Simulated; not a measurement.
# Si3NiP4 (I-42m): how G0W0 depends on its starting point

Aim: G0W0 for Si3NiP4 (I-42m) on several starting functionals, at one mesh, band count and screening cutoff.

Program: an electronic-structure code. Level of theory: G0W0 on several functionals, plane waves, PAW. Results are calculated unless marked as measured.

Report form: the programs' logs are mostly left out.

In doubt: one-shot GW on d or f shells is unsure, so the values of those runs are not to be relied on; masses and optical values from hybrid runs of this build are listed as unsure (steps 3, 4), which bears on the screening that GW takes from such a start.

**1. The structure**

The structure is tetragonal, space group I-42m (No. 121). The conventional cell has a = 5.160 Å, b = 5.160 Å, c = 10.350 Å, α = 90.00°, β = 90.00°, γ = 90.00°. Nearest to Si lie 4 P at 2.24 Å. Si has 4 P at 2.28 Å nearest. Nearest to Ni lie 4 P at 2.16 Å. Nearest to P lie 1 Ni at 2.16 Å and 3 Si at 2.24 to 2.28 Å. Farther neighbours are not listed.

The cell and positions come from the Crystallography Open Database and are kept as given unless a step says otherwise. The default PAW set here is soft_2. Its files were made with PBE.

**2. G0W0 on LDA**

G0W0 replaces the xc potential by the self-energy, built once from these orbitals. Only a window of levels is corrected, while the sums run over the empty bands that the input names.

This step: G0W0 on LDA, plane waves, PAW.

Input file input.yaml:

```yaml
crystal:
  lattice:
    - [-2.5799, 2.5799, 5.175]
    - [2.5799, -2.5799, 5.175]
    - [2.5799, 2.5799, -5.175]
  atoms:
    - { symbol: Si, position: [0.5, 0.5, 0.0] }
    - { symbol: Si, position: [0.25, 0.75, 0.5] }
    - { symbol: Si, position: [0.75, 0.25, 0.5] }
    - { symbol: Ni, position: [0.0, 0.0, 0.0] }
    - { symbol: P, position: [0.6386, 0.1242, 0.0] }
    - { symbol: P, position: [0.8758, 0.8758, 0.5144] }
    - { symbol: P, position: [0.1242, 0.6386, 0.0] }
    - { symbol: P, position: [0.3614, 0.3614, 0.4856] }
kpoints:
  mp_grid: { grid: [4, 4, 4] }
hamiltonian:
  xc: lda
scf:
  occupations: { method: fixed }
gw:
  n_empty_bands: 1091
  ecut_chi: 230.0
  qp_bands: [v2, c2]
  qp_kpoints: band_edges
  screening: { model: contour_deformation }
```

The run is started by

```bash
> dft run input.yaml --threads 3 --pin off --max-ram 92160MiB --backend cuda --events-out ev --progress --plain --runs-dir out --devices 1 --max-vram 13GiB
```

The job ended after 3.1 min (1 × NVIDIA H100 80GB HBM3 (shared by 6 runs) with 3 threads of AMD EPYC 7R13 (Zen 3), shared host; peak memory 4.6 GiB; 5.4 min of CPU time).

Numbers from this step:

```
bands summed                                 : 1116
RPA ε∞ on this mesh (eigenvalues)            : 18.86, 18.86, 20.52
plane waves in the screening matrix          : 1065
q-points in the mesh                         : 64
G0W0 gap on the mesh                         : 0.4952 eV
k of the valence top                         : 0, 0, 0
k of the conduction bottom                   : -0.5, -0.5, -0.5
starting gap on the mesh                     : 0.2940 eV
Z at the valence top                         : 0.7158
Z at the conduction bottom                   : 0.7570
least direct G0W0 gap on the computed points : 0.8082 eV
```

The gap on the mesh goes from 0.29 eV to 0.50 eV, a correction of +0.20 eV. Between the two edge states, bare exchange in place of the xc potential would open the gap by 6.26 eV, and correlation takes back 6.06 eV.

**3. G0W0 on HSE06**

One-shot GW remembers its start. Another functional's orbitals and levels show by how much.

This step: G0W0 on HSE06, plane waves, PAW.

input.yaml: that of step 2 with these lines changed.

```diff
@@ -17,3 +17,3 @@
 hamiltonian:
-  xc: lda
+  xc: hse06
 scf:
```

The job ended after 3.8 min (1 × NVIDIA H100 80GB HBM3 (shared by 6 runs) with 3 threads; peak memory 4.7 GiB).

This step gave:

```
bands summed                                 : 1116
RPA ε∞ on this mesh (eigenvalues)            : 11.65, 11.65, 12.49
plane waves in the screening matrix          : 1065
q-points in the mesh                         : 64
G0W0 gap on the mesh                         : 0.5848 eV
k of the valence top                         : 0, 0, 0
k of the conduction bottom                   : -0.5, -0.5, -0.5
starting gap on the mesh                     : 0.9305 eV
Z at the valence top                         : 0.7506
Z at the conduction bottom                   : 0.7880
least direct G0W0 gap on the computed points : 0.9450 eV
```

Against the run with 4×4×4 mesh, 1091 empty bands, screening to 230 eV on LDA, the gap moves by +0.09 eV, while the start moved by +0.64 eV.

**4. G0W0 on PBE0**

This step: G0W0 on PBE0, plane waves, PAW.

input.yaml: that of step 3 with these lines changed.

```diff
@@ -17,3 +17,3 @@
 hamiltonian:
-  xc: hse06
+  xc: pbe0
 scf:
```

Run time: 6.8 min. Hardware: 1 × NVIDIA H100 80GB HBM3 (shared by 6 runs) with 3 threads; peak memory 4.5 GiB; 9.6 min of CPU time.

Numbers from this step:

```
bands summed                                 : 1116
RPA ε∞ on this mesh (eigenvalues)            : 9.748, 9.748, 10.31
plane waves in the screening matrix          : 1065
G0W0 gap on the mesh                         : 0.7531 eV
k of the valence top                         : 0, 0, 0
k of the conduction bottom                   : -0.5, -0.5, -0.5
starting gap on the mesh                     : 1.589 eV
least direct G0W0 gap on the computed points : 1.063 eV
```

Against the run with 4×4×4 mesh, 1091 empty bands, screening to 230 eV on HSE06, the gap moves by +0.17 eV, while the start moved by +0.66 eV.

**5. Side by side**

All on the 4×4×4 mesh with 1091 empty bands and screening to 230 eV. Times are wall times on 1 × NVIDIA H100 80GB HBM3 (shared by 6 runs) with 3 threads of AMD EPYC 7R13 (Zen 3), shared host, good to a factor of about two.

```csv
start,starting gap (eV),shift (eV),G0W0 gap (eV),RPA ε∞ (harmonic mean),"Z (valence, conduction)",time
LDA,0.29,+0.20,0.50,19.38,"0.72, 0.76",3.1 min
HSE06,0.93,−0.35,0.58,11.91,"0.75, 0.79",3.8 min
PBE0,1.59,−0.84,0.75,9.93,"0.77, 0.80",6.8 min
```

How the two edges are built up, in eV (the quasiparticle level is the starting level plus Σx plus Σc less Vxc):

| run | edge | start | Σx | Σc | Vxc | Z | QP |
| --- | --- | --- | --- | --- | --- | --- | --- |
| LDA | valence top | 8.62 | -23.50 | 2.28 | -21.23 | 0.72 | 8.63 |
| LDA | conduction bottom | 8.91 | -9.17 | -3.78 | -13.16 | 0.76 | 9.12 |
| HSE06 | valence top | 8.49 | -23.28 | 2.24 | -21.32 | 0.75 | 8.76 |
| HSE06 | conduction bottom | 9.43 | -8.40 | -3.78 | -12.09 | 0.79 | 9.34 |
| PBE0 | valence top | 8.16 | -23.25 | 2.17 | -21.59 | 0.77 | 8.67 |
| PBE0 | conduction bottom | 9.76 | -8.32 | -3.72 | -11.70 | 0.80 | 9.43 |

For a hybrid start, Vxc holds its share of exact exchange.

**6. What came out**

```
G0W0@LDA     : 0.50 eV (start 0.29 eV)
G0W0@HSE06   : 0.58 eV (start 0.93 eV)
G0W0@PBE0    : 0.75 eV (start 1.59 eV)
known limits : not at the basis limit; no spin polarisation; d states lean on the start; coarse k mesh
```

In words: The starting gaps span 1.29 eV and the G0W0 gaps 0.26 eV. Between LDA and PBE0, 0.26 eV of the 1.29 eV survives, 20 %. On HSE06 and PBE0 the correction is negative: that start lies above its own G0W0 value. The smallest correction, +0.20 eV, is on LDA, the start nearest to reproducing itself. Bands and cutoff are finite, so the gap is not at the basis limit. The miss can reach some tenths of an eV and take either sign; the mesh is an error of its own. The 4×4×4 mesh is coarse for this cell (its supercell is 25 Å along the shortest edge). The RPA ε∞ on it, from the LDA start, is 18.86 and 20.52; such meshes misread the long-range screening, most where the gap is narrow. The program warns that the mesh is coarse for exact exchange, which bears on the hybrid start's gap. The runs have no spin polarisation. For a closed low-spin shell that is the natural state; where a d or f shell is open it is a constraint, and the gap is then not the crystal's own. With d states at the gap, one-shot GW leans hard on its start.

[Paths, hosts, dates, memory and timing lines, banners, echoed tables and standing remarks are left out of the program output.]

[Logs are printed without paths, hosts, clocks, repeated set-up lines and the standing remarks that a program may print on its own settings, such as how far it seeks lower states.]

[Runs of the session that timed out or met a known fault of the program may be left out.]

[Cells called generated may have been cut or substituted from an entry of the Crystallography Open Database or the Materials Project.]

[Hosts, paths, dates, database ids (printed as entryN), source tags and the programs' standing remarks are cut or masked in the printed files.]
